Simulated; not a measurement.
Computed results, one entry a study.

## KI (Fm-3m): from the cell to its phonons

The structure is cubic, space group Fm-3m (No. 225). Conventional cell: a = 7.183 Å, b = 7.183 Å, c = 7.183 Å, α = 90.00°, β = 90.00°, γ = 90.00°. K has 6 I at 3.59 Å nearest. I has 6 K at 3.59 Å nearest. Farther neighbours and most contacts between anions are not listed.

```xyz
2
Lattice="0.0000 3.5913 3.5913 3.5913 0.0000 3.5913 3.5913 3.5913 0.0000" Properties=species:S:1:pos:R:3 pbc="T T T"
K     0.0000    0.0000    0.0000
I     3.5913    3.5913    3.5913
```

| Item | Value |
| --- | --- |
| method | DFT PBE, scalar-relativistic, plane waves, PAW; PAW set soft_1 |
| program | unnamed code |
| settings of one run | cutoff 420 eV, 8×8×8 k-mesh, 4×4×4 q-mesh, fixed occupations, PAW set soft 1 |
| cost | 4 runs, 12 min in all on 4 threads of Intel Xeon at 2.50GHz (Skylake/Cascade Lake), shared host (the runs of this entry) |
| notes | Spin-orbit coupling is left out, which can matter for the heavy elements here. With the macroscopic field of the longitudinal modes the top of the zone-centre spectrum lies at 127 cm⁻¹, against 88 cm⁻¹ without it. These are harmonic frequencies at zero temperature: anharmonic shifts, linewidths and thermal expansion are left out. |
| space group after relaxation (within 0.01 Å) | Fm-3m |
| volume per atom | 46.3 Å³ |
| gap on the k-mesh | 3.86 eV |
| highest optical mode at the zone centre (no LO-TO term) | 87.8 cm⁻¹ |
| top of the zone-centre spectrum with the field | 127 cm⁻¹ |
| lowest optical zone-centre mode | 87.8 cm⁻¹ |
| mean high-frequency dielectric constant | 2.80 |
| mean static dielectric constant | 5.88 |
| largest Born charge (third of the trace) | 1.16 e |
| lowest mode on the q mesh (acoustic modes at Γ apart) | 22.4 cm⁻¹ |
| highest frequency on the path or at a solved wavevector | 127 cm⁻¹ |
| zero-point energy per atom | 12.7 meV |
| heat capacity at 300 K | 24.7 J/(mol atoms K) |
| vibrational entropy at 300 K | 55.3 J/(mol atoms K) |
| Debye temperature (second moment) | 137 K |
| imaginary modes on the 4×4×4 q mesh | none |

The structure is a minimum as far as tested: no mode is imaginary at the 8 irreducible wavevectors of the 4×4×4 mesh, and the softest away from the acoustic zeros lies at 22 cm⁻¹. Without the field, the optical modes at Γ form one degenerate level at 88 cm⁻¹.

[Logs are printed without paths, hosts, clocks, repeated set-up lines and the standing remarks that a program may print on its own settings, such as how far it seeks lower states.]

[Hosts, paths, dates, database ids (printed as entryN), source tags and the programs' standing remarks are cut or masked in the printed files.]
